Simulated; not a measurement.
**The substitutional impurity Zn_Si in SiO2 (P3_121) at charge 0**

Wanted: the geometry of Zn_Si at charge 0 in SiO2 (P3_121), and the states that it brings. We take a cell of 72 host atoms with 1 Si taken out and 1 Zn put in.

Program: an electronic-structure code. Level of theory: plane-wave PAW DFT, r2SCAN; relaxation and single points of a defect supercell. Results are calculated unless marked as measured.

## Step 1: The structure

The cell holds 72 atoms: 23 Si, 48 O and 1 Zn. Cell: a = 9.842 Å, b = 9.842 Å, c = 10.833 Å, α = 90.0°, β = 90.0°, γ = 120.0°. It derives from SiO2 (space group P3_121). Nearest the centre at fractional (0.266, 0.266, 0.500): Zn10 at 0.00 Å, O9 at 1.61 Å, O14 at 1.61 Å, O16 at 1.62 Å, O4 at 1.62 Å, Si30 at 3.06 Å, Si38 at 3.06 Å, Si12 at 3.06 Å.

Structure file:

```xyz
72
Lattice="9.8422 0.0000 0.0000 -4.9211 8.5236 0.0000 0.0000 0.0000 10.8331" Properties=species:S:1:pos:R:3 pbc="T T T"
Si    1.3066    2.2631    0.0000
Si   -1.1539    1.9987    3.6110
Si    2.3079    0.0000    1.8055
O     0.3072    1.7610    4.2497
O     0.7818    3.6474    0.6387
O    -1.0891    3.1152    2.4442
O     1.3715    1.1466    1.1668
O     3.2424    0.6144    2.9723
O     2.7678    2.5008    4.7778
Zn    1.3066    2.2631    5.4165
Si   -1.1539    1.9987    9.0276
Si    2.3079    0.0000    7.2220
O     0.3072    1.7610    9.6663
O     0.7818    3.6474    6.0552
O    -1.0891    3.1152    7.8608
O     1.3715    1.1466    6.5833
O     3.2424    0.6144    8.3889
O     2.7678    2.5008   10.1944
Si   -1.1539    6.5249    0.0000
Si   -3.6145    6.2605    3.6110
Si   -0.1527    4.2618    1.8055
O    -2.1533    6.0228    4.2497
O    -1.6787    7.9092    0.6387
O    -3.5496    7.3770    2.4442
O    -1.0891    5.4084    1.1668
O     0.7818    4.8762    2.9723
O     0.3072    6.7626    4.7778
Si   -1.1539    6.5249    5.4165
Si   -3.6145    6.2605    9.0276
Si   -0.1527    4.2618    7.2220
O    -2.1533    6.0228    9.6663
O    -1.6787    7.9092    6.0552
O    -3.5496    7.3770    7.8608
O    -1.0891    5.4084    6.5833
O     0.7818    4.8762    8.3889
O     0.3072    6.7626   10.1944
Si    6.2277    2.2631    0.0000
Si    3.7672    1.9987    3.6110
Si    7.2290    0.0000    1.8055
O     5.2283    1.7610    4.2497
O     5.7029    3.6474    0.6387
O     3.8320    3.1152    2.4442
O     6.2926    1.1466    1.1668
O     8.1635    0.6144    2.9723
O     7.6889    2.5008    4.7778
Si    6.2277    2.2631    5.4165
Si    3.7672    1.9987    9.0276
Si    7.2290    0.0000    7.2220
O     5.2283    1.7610    9.6663
O     5.7029    3.6474    6.0552
O     3.8320    3.1152    7.8608
O     6.2926    1.1466    6.5833
O     8.1635    0.6144    8.3889
O     7.6889    2.5008   10.1944
Si    3.7672    6.5249    0.0000
Si    1.3066    6.2605    3.6110
Si    4.7684    4.2618    1.8055
O     2.7678    6.0228    4.2497
O     3.2424    7.9092    0.6387
O     1.3715    7.3770    2.4442
O     3.8320    5.4084    1.1668
O     5.7029    4.8762    2.9723
O     5.2283    6.7626    4.7778
Si    3.7672    6.5249    5.4165
Si    1.3066    6.2605    9.0276
Si    4.7684    4.2618    7.2220
O     2.7678    6.0228    9.6663
O     3.2424    7.9092    6.0552
O     1.3715    7.3770    7.8608
O     3.8320    5.4084    6.5833
O     5.7029    4.8762    8.3889
O     5.2283    6.7626   10.1944
```

Screening for the image-charge correction: ε∞ = (2.49, 2.49, 2.52), ε0 = (4.64, 4.64, 4.86), computed on the host (DFPT, PBEsol, on the r2SCAN cell), and a cell off the functional's own equilibrium shifts the ionic part.

The cell's shortest repeat is 9.8 Å.

The total moment is held at 2 μB.

## Step 2: Relaxing the atoms, r2SCAN

Each atom starts 0.05 Å or so off its site in a random direction: a symmetric start keeps its symmetry, and would miss off-centre moves and Jahn–Teller distortions. Forces are taken at one point at (¼, ¼, ¼). The moment is locked at 2 μB to get this spin state; other moments, where tried, are runs of their own.

Contents of q0_M2.relax/input.yaml:

```yaml
crystal:
  lattice:
    - [4.92110207, 0.0, 0.0]
    - [-2.46055103, 4.2617994, 0.0]
    - [0.0, 0.0, 5.41653476]
  atoms:
    - { symbol: Si, position: [0.53102872, 0.53102872, 0.0] }
    - { symbol: Si, position: [0.0, 0.46897128, 0.66666667] }
    - { symbol: Si, position: [0.46897128, 0.0, 0.33333333] }
    - { symbol: O, position: [0.26903805, 0.413213, 0.78458424] }
    - { symbol: O, position: [0.586787, 0.85582505, 0.11791757] }
    - { symbol: O, position: [0.14417495, 0.73096195, 0.4512509] }
    - { symbol: O, position: [0.413213, 0.26903805, 0.21541576] }
    - { symbol: O, position: [0.73096195, 0.14417495, 0.5487491] }
    - { symbol: O, position: [0.85582505, 0.586787, 0.88208243] }
  supercell: [2, 2, 2]
  defects: [{ substitution: { at: 9, symbol: Zn } }]
basis:
  ecutwfc: 500
  xc_grid: 2
hamiltonian:
  xc: r2scan
  pseudopotentials: { kind: paw, paw: { folder: soft_1 } }
kpoints:
  mp_grid: { grid: [1, 1, 1], shift: [0.25, 0.25, 0.25] }
magnetization:
  spin_polarized: true
  initial_magnetization: 2
  spin_locking: { lock_magnetization: hard }
scf:
  occupations: { method: fixed }
  max_iter: 100
output:
  forces: true
  charged_corrections: { epsilon: [2.49, 2.49, 2.52], static_epsilon: [4.64, 4.64, 4.86] }
relax:
  f_tol: 0.02
  max_steps: 80
  random_displacement: { amplitude: 0.05, seed: 6930 }
checkpoint:
  write: "../q0_M2.relax.run"
  compress: false
  write_wavefunctions: true
  write_every: 100000
```

On the command line:

```bash
dft run input.yaml --threads 4 --pin off --max-ram 15073MiB --backend cpu --events-out ev --progress --plain --runs-dir out
```

Numbers of over 12 decimals in the logs are rounded to 6 here.

The program printed:

```text
[... repeated set-up lines and file paths are left out, and long positions are rounded to six places ...]
Warning: This run holds its total moment fixed (magnetization.spin_locking.lock_magnetization: hard) and mixes its density by anderson or broyden (scf.mixing.algorithm, typed or taken by auto). [...]
Engine: dft, x86_64-unknown-linux-gnu
Pseudopotentials: kind: paw
Pseudopotential: Si, paw, valence charge 4, recommended cutoff 500 eV (meta_gga), soft_1/Si.paw
Pseudopotential: O, paw, valence charge 6, recommended cutoff 500 eV (meta_gga), soft_1/O.paw
Pseudopotential: Zn, paw, valence charge 12, recommended cutoff 500 eV (meta_gga), soft_1/Zn.paw
Functional definition: r2SCAN
  parameter k0 = 0.174
  parameter k1 = 0.065
  parameter a1 = 4.9479
  exchange = r2scan_x(k0 = k0, k1 = k1, a1 = a1)
  correlation = r2scan_c
Crystal: 72 atoms, lattice volume = 908.797 Å³
Basis set: ecut = 500 eV, 23025 PW (Γ), exchange–correlation on 144×144×160 points (8 copies of the dense FFT grid, shifted against one another)
Bands: 269, of which v1, the nominal top of the filled ones, is band 196 counted from 1 (195 counted from 0)
Symmetry: 1 space group operations
k-points: 1
Non-local potential: Si, projectors of the file, l = 0: 2, l = 1: 2, l = 2: 1
Non-local potential: O, projectors of the file, l = 0: 2, l = 1: 2, l = 2: 1
Non-local potential: Zn, projectors of the file, l = 0: 2, l = 1: 2, l = 2: 3, l = 3: 1
PAW form: soft (Blöchl's): semilocal exchange-correlation on the pseudo side does not see the compensation charge
PAW frozen core: Si, regenerated for the run's functional (the file was generated under x = pbe(κ = 0.804, μ = 0.219515), c = pbe(β = 0.066725))
PAW frozen core: O, regenerated for the run's functional (the file was generated under x = pbe(κ = 0.804, μ = 0.219515), c = pbe(β = 0.066725))
PAW frozen core: Zn, regenerated for the run's functional (the file was generated under x = pbe(κ = 0.804, μ = 0.219515), c = pbe(β = 0.066725))
PAW one-centre angular grid: Si, 302 points (default); XC on 160 Gauss nodes
PAW one-centre angular grid: O, 302 points (default); XC on 160 Gauss nodes
PAW one-centre angular grid: Zn, 590 points (default); XC on 160 Gauss nodes
Initial density: superposition of atomic densities (chi_scale 0.1, normalization cell, long waves kept (reshape's long-wave potential 0.41 eV rms))
Starting moments: Σ|m| = 2 μB on 72 of 72 sites
Initial wavefunctions: pseudopotential atomic-orbital guess
Functional: x = r2scan, c = r2scan; τ floored in thin density (d = 2e-4 eV/Å³)
SCF iter   1: F=—  HF=-45424.431828 eV  |F-HF|=—  |Δ(HF+E_count)|=         —  Δρ=6.71e-2 (↑6.70e-2 ↓6.71e-2)  dr2=1.61e2  dr2_τ=4.00e0  dr2_m=5.10e-1  M=2.000 μB ∫|m|=2.042 μB  β_m=1.20  ethr=3.10e-3  ⟨swp⟩=6.0  Hψ=2042  notcnv=0  defer=138
preconditioner: auto → Resta (q_TF=auto, 2.372 Å⁻¹)  ε∞=2.6  [insulator: Δε(μ)=0.059 eV  Ē_g=19.107 eV  n_scr=212 (ndim 8)  ℏωp=24.4 eV  f_vac=0.006  ε∞_Penn≈2.6]
spin=Collinear: Resta preconditioning applied to the charge; magnetization (m = ρ↑ − ρ↓) channel mixes plain (no charge-response kernel on spin).
SCF iter   2: F=—  HF=-45393.697882 eV  |F-HF|=—  |Δ(HF+E_count)|=    3.07e1  Δρ=3.82e-2 (↑3.31e-2 ↓3.82e-2)  dr2=3.71e1  dr2_τ=5.47e-1  dr2_m=1.70e0  M=2.000 μB ∫|m|=2.383 μB  β_m=1.20  ethr=3.10e-3  ⟨swp⟩=3.5  Hψ=960  notcnv=0  defer=140  κ⁻¹=1.0e0(r=1)
SCF iter   3: F=—  HF=-45390.499739 eV  |F-HF|=—  |Δ(HF+E_count)|=    3.20e0  Δρ=1.95e-2 (↑1.95e-2 ↓1.95e-2)  dr2=8.17e0  dr2_τ=1.44e-1  dr2_m=4.62e-1  M=2.000 μB ∫|m|=2.193 μB  β_m=1.20  ethr=3.10e-3  ⟨swp⟩=2.5  Hψ=925  notcnv=0  defer=140  κ⁻¹=1.9e-1(r=2)
SCF iter   4: F=—  HF=-45392.039877 eV  |F-HF|=—  |Δ(HF+E_count)|=    1.54e0  Δρ=1.25e-2 (↑1.23e-2 ↓1.25e-2)  dr2=2.58e0  dr2_τ=5.54e-2  dr2_m=4.82e-2  M=2.000 μB ∫|m|=2.171 μB  β_m=1.20  ethr=2.08e-3  ⟨swp⟩=2.5  Hψ=827  notcnv=0  defer=141  κ⁻¹=2.4e-2(r=3)
SCF iter   5: F=—  HF=-45392.427871 eV  |F-HF|=—  |Δ(HF+E_count)|=   3.88e-1  Δρ=7.39e-3 (↑7.24e-3 ↓7.39e-3)  dr2=8.47e-1  dr2_τ=2.17e-2  dr2_m=1.54e-2  M=2.000 μB ∫|m|=2.158 μB  β_m=1.20  ethr=6.58e-4  ⟨swp⟩=2.5  Hψ=483  notcnv=0  defer=142  κ⁻¹=7.8e-3(r=4)
SCF iter   6: F=—  HF=-45392.672345 eV  |F-HF|=—  |Δ(HF+E_count)|=   2.44e-1  Δρ=2.77e-3 (↑2.77e-3 ↓2.71e-3)  dr2=1.50e-1  dr2_τ=3.62e-3  dr2_m=3.33e-3  M=2.000 μB ∫|m|=2.160 μB  β_m=1.20  ethr=2.16e-4  ⟨swp⟩=3.0  Hψ=665  notcnv=0  defer=142  κ⁻¹=2.1e-3(r=5)
SCF iter   7: F=—  HF=-45392.729591 eV  |F-HF|=—  |Δ(HF+E_count)|=   5.72e-2  Δρ=1.63e-3 (↑8.56e-4 ↓1.63e-3)  dr2=4.07e-2  dr2_τ=1.14e-3  dr2_m=3.80e-3  M=2.000 μB ∫|m|=2.165 μB  β_m=1.20  ethr=3.81e-5  ⟨swp⟩=3.0  Hψ=716  notcnv=0  defer=142  κ⁻¹=4.4e-4(r=6)
SCF iter   8: F=—  HF=-45392.731276 eV  |F-HF|=—  |Δ(HF+E_count)|=   1.69e-3  Δρ=7.25e-4 (↑6.90e-4 ↓7.25e-4)  dr2=1.23e-2  dr2_τ=2.53e-4  dr2_m=2.00e-4  M=2.000 μB ∫|m|=2.164 μB  β_m=1.20  ethr=1.04e-5  ⟨swp⟩=2.0  Hψ=601  notcnv=0  defer=142  κ⁻¹=5.0e-5(r=7)
SCF iter   9: F=—  HF=-45392.734386 eV  |F-HF|=—  |Δ(HF+E_count)|=   3.11e-3  Δρ=4.49e-4 (↑3.48e-4 ↓4.49e-4)  dr2=3.12e-3  dr2_τ=7.94e-5  dr2_m=1.82e-4  M=2.000 μB ∫|m|=2.165 μB  β_m=1.20  ethr=3.14e-6  ⟨swp⟩=2.5  Hψ=762  notcnv=0  defer=142  κ⁻¹=1.0e-5(r=8)
SCF iter  10: F=—  HF=-45392.736992 eV  |F-HF|=—  |Δ(HF+E_count)|=   2.61e-3  Δρ=2.53e-4 (↑1.34e-4 ↓2.53e-4)  dr2=7.33e-4  dr2_τ=1.31e-5  dr2_m=9.98e-5  M=2.000 μB ∫|m|=2.164 μB  β_m=1.20  ethr=7.97e-7  ⟨swp⟩=2.0  Hψ=816  notcnv=0  defer=142  κ⁻¹=4.3e-5(r=8)
SCF iter  11: F=—  HF=-45392.737300 eV  |F-HF|=—  |Δ(HF+E_count)|=   3.08e-4  Δρ=1.51e-4 (↑9.45e-5 ↓1.51e-4)  dr2=3.94e-4  dr2_τ=4.21e-6  dr2_m=1.70e-5  M=2.000 μB ∫|m|=2.164 μB  β_m=1.20  ethr=1.87e-7  ⟨swp⟩=2.0  Hψ=658  notcnv=0  defer=142  κ⁻¹=3.1e-5(r=8)
SCF iter  12: F=—  HF=-45392.737526 eV  |F-HF|=—  |Δ(HF+E_count)|=   2.26e-4  Δρ=9.35e-5 (↑4.79e-5 ↓9.35e-5)  dr2=1.26e-4  dr2_τ=9.58e-7  dr2_m=8.10e-6  M=2.000 μB ∫|m|=2.164 μB  β_m=1.20  ethr=1.01e-7  ⟨swp⟩=2.0  Hψ=682  notcnv=0  defer=142  κ⁻¹=3.5e-5(r=8)
SCF iter  13: F=—  HF=-45392.737544 eV  |F-HF|=—  |Δ(HF+E_count)|=   1.80e-5  Δρ=5.07e-5 (↑3.31e-5 ↓5.07e-5)  dr2=4.39e-5  dr2_τ=4.48e-7  dr2_m=1.88e-6  M=2.000 μB ∫|m|=2.164 μB  β_m=1.20  ethr=3.21e-8  ⟨swp⟩=2.0  Hψ=498  notcnv=0  defer=142  κ⁻¹=7.2e-5(r=8)
SCF iter  14: F=-45392.737552 eV  HF=-45392.737552 eV  |F-HF|=2.74e-7  |Δ(HF+E_count)|=   8.17e-6  Δρ=1.59e-5 (↑1.29e-5 ↓1.59e-5)  dr2=6.28e-6  dr2_τ=9.48e-8  dr2_m=1.49e-7  M=2.000 μB ∫|m|=2.164 μB  ethr=2.55e-9  ⟨swp⟩=3.0  Hψ=1984  notcnv=0
SCF 1 converged in 14 iterations: F = -45392.737552 eV  dr2 = 6.28e-6
[...]
relax step   4: F+E_penalty+E_count = -45399.21503448 eV  Δ(F+E_penalty+E_count) = -2.862e-1 eV  max|allowed force component| = 2.603e-1 eV/Å  Δτ_max = 0.1948 Å  (11 SCF iters, dr2 threshold 1.00e-4 eV, accepted)
relax step   5: F+E_penalty+E_count = -45399.23738668 eV  Δ(F+E_penalty+E_count) = -2.235e-2 eV  max|allowed force component| = 1.314e-1 eV/Å  Δτ_max = 0.1243 Å  (13 SCF iters, dr2 threshold 4.23e-6 eV, accepted)
relax step   6: F+E_penalty+E_count = -45399.22722845 eV  Δ(F+E_penalty+E_count) = +1.016e-2 eV  max|allowed force component| = 2.976e-1 eV/Å  Δτ_max = 0.1570 Å  (15 SCF iters, dr2 threshold 1.08e-6 eV, rejected (line search))
relax step   7: F+E_penalty+E_count = -45399.25114161 eV  Δ(F+E_penalty+E_count) = -1.375e-2 eV  max|allowed force component| = 9.778e-2 eV/Å  Δτ_max = 0.0766 Å  (15 SCF iters, accepted)
relax step   8: F+E_penalty+E_count = -45399.25301691 eV  Δ(F+E_penalty+E_count) = -1.875e-3 eV  max|allowed force component| = 1.883e-2 eV/Å  Δτ_max = 0.0258 Å  (10 SCF iters, dr2 threshold 2.44e-6 eV, accepted)
iter 1 solved again at ethr=1.61e-10 eV; its pass at ethr=3.10e-3 eV (dr2=6.31e-7 eV) is discarded
SCF iter   1: F=—  HF=-45399.253017 eV  |F-HF|=—  |Δ(HF+E_count)|=         —  Δρ=5.79e-6 (↑4.05e-6 ↓5.79e-6)  dr2=6.32e-7  dr2_τ=1.02e-8  dr2_m=5.36e-8  M=2.000 μB ∫|m|=2.237 μB  β_m=1.20  ethr=1.61e-10  ⟨swp⟩=1.0  Hψ=1224  notcnv=0  defer=132
SCF iter   2: F=—  HF=-45399.253017 eV  |F-HF|=—  |Δ(HF+E_count)|=   1.18e-7  Δρ=3.41e-6 (↑2.93e-6 ↓3.41e-6)  dr2=2.89e-7  dr2_τ=3.95e-9  dr2_m=7.13e-9  M=2.000 μB ∫|m|=2.237 μB  β_m=1.20  ethr=1.61e-10  ⟨swp⟩=2.0  Hψ=710  notcnv=0  defer=132  κ⁻¹=1.0e0(r=1)
SCF iter   3: F=—  HF=-45399.253017 eV  |F-HF|=—  |Δ(HF+E_count)|=   1.09e-7  Δρ=2.95e-6 (↑2.09e-6 ↓2.95e-6)  dr2=1.91e-7  dr2_τ=2.51e-9  dr2_m=7.47e-9  M=2.000 μB ∫|m|=2.237 μB  β_m=1.20  ethr=7.38e-11  ⟨swp⟩=2.0  Hψ=710  notcnv=0  defer=132  κ⁻¹=1.1e-1(r=2)
SCF iter   4: F=—  HF=-45399.253017 eV  |F-HF|=—  |Δ(HF+E_count)|=   2.82e-8  Δρ=2.35e-6 (↑1.65e-6 ↓2.35e-6)  dr2=1.18e-7  dr2_τ=1.80e-9  dr2_m=6.32e-9  M=2.000 μB ∫|m|=2.237 μB  β_m=1.20  ethr=4.86e-11  ⟨swp⟩=2.0  Hψ=710  notcnv=0  defer=132  κ⁻¹=4.7e-2(r=3)
SCF iter   5: F=-45399.253017 eV  HF=-45399.253017 eV  |F-HF|=0.00e0  |Δ(HF+E_count)|=   7.73e-8  Δρ=8.60e-7 (↑7.16e-7 ↓8.60e-7)  dr2=1.70e-8  dr2_τ=2.08e-10  dr2_m=1.05e-9  M=2.000 μB ∫|m|=2.237 μB  ethr=2.55e-11  ⟨swp⟩=4.0  Hψ=1496  notcnv=0
SCF 9 converged in 5 iterations: F = -45399.253017 eV  dr2 = 1.70e-8
relax step   9: F+E_penalty+E_count = -45399.25301717 eV  Δ(F+E_penalty+E_count) = -2.609e-7 eV  max|allowed force component| = 1.885e-2 eV/Å  Δτ_max = 0.0000 Å  (5 SCF iters, accepted)
NSCF: frozen V_eff on 1 k-points
the band table was solved once a step of the walk had ended and its energy, with any forces and stress, was formed, with the checks that follow a solve (2854 applications of the Hamiltonian). They found nothing against the state; [...]
iter 1 solved again at ethr=4.33e-12 eV; its pass at ethr=3.10e-3 eV (dr2=1.70e-8 eV) is discarded
SCF iter   1: F=—  HF=-45399.253017 eV  |F-HF|=—  |Δ(HF+E_count)|=         —  Δρ=8.60e-7 (↑7.17e-7 ↓8.60e-7)  dr2=1.70e-8  dr2_τ=2.08e-10  dr2_m=1.05e-9  M=2.000 μB ∫|m|=2.237 μB  β_m=1.20  ethr=4.33e-12  ⟨swp⟩=2.0  Hψ=1874  notcnv=0
SCF iter   2: F=-45399.253017 eV  HF=-45399.253017 eV  |F-HF|=3.00e-9  |Δ(HF+E_count)|=   2.39e-9  Δρ=4.52e-7 (↑4.51e-7 ↓4.52e-7)  dr2=5.95e-9  dr2_τ=7.53e-11  dr2_m=2.46e-10  M=2.000 μB ∫|m|=2.237 μB  ethr=4.33e-12  ⟨swp⟩=3.0  Hψ=1195  notcnv=0
SCF 10 converged in 2 iterations: F = -45399.253017 eV  dr2 = 5.95e-9
NSCF: frozen V_eff on 1 k-points
the band table was solved once a step of the walk had ended and its energy, with any forces and stress, was formed, with the checks that follow a solve (1861 applications of the Hamiltonian). They found nothing against the state; [...]
SCF converged after 2 iterations
Stability not checked: this state was not tested for a lower state beside it, because the mixer in use, unlike msr1, does not test its closes by its own steps (another_mixer; see scf.mixing.algorithm and scf.lower_state_search)
Magnetization: 2.0000 μB (197.0000 up, 195.0000 down)
Absolute magnetization: 2.2429 μB (∫|ρ↑−ρ↓|, with the PAW one-centre terms)
Spin contamination: 0.0106 ħ² per cell (⟨S²⟩ above its minimum at these occupations)
Per-site moments (μB) at R_I (Å): [(-8.488735073284486e-5, 0.666009), (-0.00182343, 0.665336), (-7.46006479556375e-5, 0.664478), [... 69 left out ...]
Free energy (F): -45399.253017 eV
Harris-Foulkes:  -45399.253017 eV  (|F-HF|=3.00e-9)
Internal energy: -45399.253017 eV  (E = F + TS)
E sigma→0 (E₀):  -45399.253017 eV
Fermi energy:    2.359460 (↑ 2.056564, ↓ 2.359460) eV
--- Per-component energies (eV) ---
  E_band       = -1935.305518
  E_kinetic    = 9487.301225
  E_local      = -25705.355811  (includes V_loc(G=0)·N_el)
  E_nonlocal   = 3795.833148
  E_hartree    = 9503.765422
  E_xc         = -4734.325342
  E_vxc        = -6216.927394  (∫ρ·V_xc dr)
  E_paw        = -21794.702973  (= ΣΔE_a)
  E_vpaw       = -2692.939220  (= ΣTr[D̂ρ^β])
  E_aug_tail   = 0.013641  (compensation charges beyond the density's cutoff)
  E_vtau       = 389.237425  (kinetic-family band-sum trace: ∫τ·v_τ [+ j·A + Jᵃ·Aᵃ] dr)
  E_ewald      = -15948.308574
  E_core_change = -3.473752  (= ΣΔE_core)
  E_smearing   = -0.000000  (= −TS)
  E_closure    = 0.000000  (closes the sum)
  Σ components = -45399.253017   (vs F -45399.253017, Δ=0.00e0)
--- Forces (eV/Å), atoms counted from 1 ---
  atom   1  Si     0.00165717     0.00263402     0.00128937
  atom   2  Si    -0.01056130     0.00290679     0.01084296
  [... 1 atom left out ...]
  atom   4  O      0.00829962    -0.00132343    -0.00464113
  [... 4 atoms left out ...]
  atom   9  O     -0.00114813    -0.01374520     0.00509316
  atom  10  Zn     0.00097463     0.00470820     0.00557033
  [... 1 atom left out ...]
  atom  12  Si     0.01210754    -0.00811896    -0.00978365
  [... 1 atom left out ...]
  atom  14  O     -0.00308668    -0.00553105    -0.01157704
  [... 1 atom left out ...]
  atom  16  O     -0.00104997     0.00489807    -0.00348605
  [... 13 atoms left out ...]
  atom  30  Si     0.01428873    -0.00800964     0.00079964
  [... 1 atom left out ...]
  atom  32  O     -0.00776438     0.00679134     0.00635992
  [... 5 atoms left out ...]
  atom  38  Si    -0.01366698     0.01811189     0.00334823
  [... 34 atoms left out ...]
  max |Σ_I F_I| component: 2.20e-3 eV/Å
--- Band table (eV) ---
  k-point 0 ↑: bands = ["-18.1768", "-18.0450", "-18.0117", "-17.9511", [... 261 left out ...] "14.8862", "15.0049", "15.0256", "15.0602"]
  k-point 0 ↓: bands = ["-18.1640", "-18.0280", "-17.9979", "-17.9379", [... 261 left out ...] "14.9196", "15.0206", "15.0436", "15.0783"]
--- Relaxed structure (9 steps of the walk, 8 accepted, 0 SCFs on fresh bases) ---
  F+E_penalty+E_count = -45399.25301717 eV   max|allowed force component| = 1.885e-2 eV/Å
  atoms:
    - { symbol: Si, position: [0.270113, 0.269870, 5.043620845101926e-5] }
    - { symbol: Si, position: [0.001636, 0.230356, 0.329266] }
    [... 1 atom left out ...]
    - { symbol: O, position: [0.140184, 0.196884, 0.372672] }
    [... 4 atoms left out ...]
    - { symbol: O, position: [0.466046, 0.292442, 0.449007] }
    - { symbol: Zn, position: [0.288293, 0.288189, 0.500093] }
    [... 1 atom left out ...]
    - { symbol: Si, position: [0.230474, 0.002083, 0.670762] }
    [... 1 atom left out ...]
    - { symbol: O, position: [0.290665, 0.465612, 0.549913] }
    [... 1 atom left out ...]
    - { symbol: O, position: [0.197705, 0.141342, 0.628210] }
    [... 13 atoms left out ...]
    - { symbol: Si, position: [0.226854, 0.515358, 0.668538] }
    [... 1 atom left out ...]
    - { symbol: O, position: [0.288806, 0.941083, 0.554419] }
    [... 5 atoms left out ...]
    - { symbol: Si, position: [0.515180, 0.226661, 0.331268] }
    [... 34 atoms left out ...]
```

The job ended after 7.6 min (4 threads of Intel Xeon Platinum 8259CL at 2.50GHz (Skylake/Cascade Lake), shared host; peak memory 3.8 GiB; 29 min of CPU time).

The steps of the relaxation:

| step | energy less that of the first step (eV) | largest force component (eV/Å) |
| --- | --- | --- |
| 1 | 0.0000 | 10.4451 |
| 2 | -3.9705 | 4.8020 |
| 3 | -6.1912 | 1.5830 |
| 4 | -6.4775 | 0.2603 |
| 5 | -6.4998 | 0.1314 |
| 6 | -6.4897 | 0.2976 |
| 7 | -6.5136 | 0.0978 |
| 8 | -6.5155 | 0.0188 |
| 9 | -6.5155 | 0.0189 |

Relaxation step 6 was tried and not accepted.

The atoms that moved most (Å, from the sites as typed, ahead of the random displacement):

| atom | dx | dy | dz | length |
| --- | --- | --- | --- | --- |
| O14 | -0.213 | 0.322 | -0.098 | 0.398 |
| O9 | 0.380 | -0.008 | 0.087 | 0.390 |
| O34 | -0.180 | 0.181 | 0.144 | 0.293 |
| O40 | 0.242 | -0.073 | -0.138 | 0.288 |
| O16 | -0.121 | 0.059 | 0.222 | 0.260 |
| O4 | 0.103 | -0.082 | -0.212 | 0.250 |
| Zn10 | 0.112 | 0.194 | 0.001 | 0.224 |
| Si30 | -0.151 | 0.131 | 0.021 | 0.201 |

The largest force component ends at 0.0189 eV/Å, within the tolerance of 0.02 eV/Å. The energy fell by 6.52 eV, counted from the randomly displaced start.

Neighbours of Zn10 at the end:

| atom | distance (Å) |
| --- | --- |
| O9 | 1.815 |
| O14 | 1.817 |
| O16 | 1.877 |
| O4 | 1.878 |
| Si30 | 3.170 |
| Si38 | 3.170 |
| Si12 | 3.173 |
| Si2 | 3.178 |

[end of part 1 of 2]

[Logs are printed without paths, hosts, clocks, repeated set-up lines and the standing remarks that a program may print on its own settings, such as how far it seeks lower states.]

[Hosts, paths, dates, database ids (printed as entryN), source tags and the programs' standing remarks are cut or masked in the printed files.]

[A defect's name tells the site on which it was built; relaxed atoms can leave that site.]

[For some hosts the program warned that the k-mesh of the response run may be too coarse for force constants and the static dielectric constant; such warnings are not shown here.]
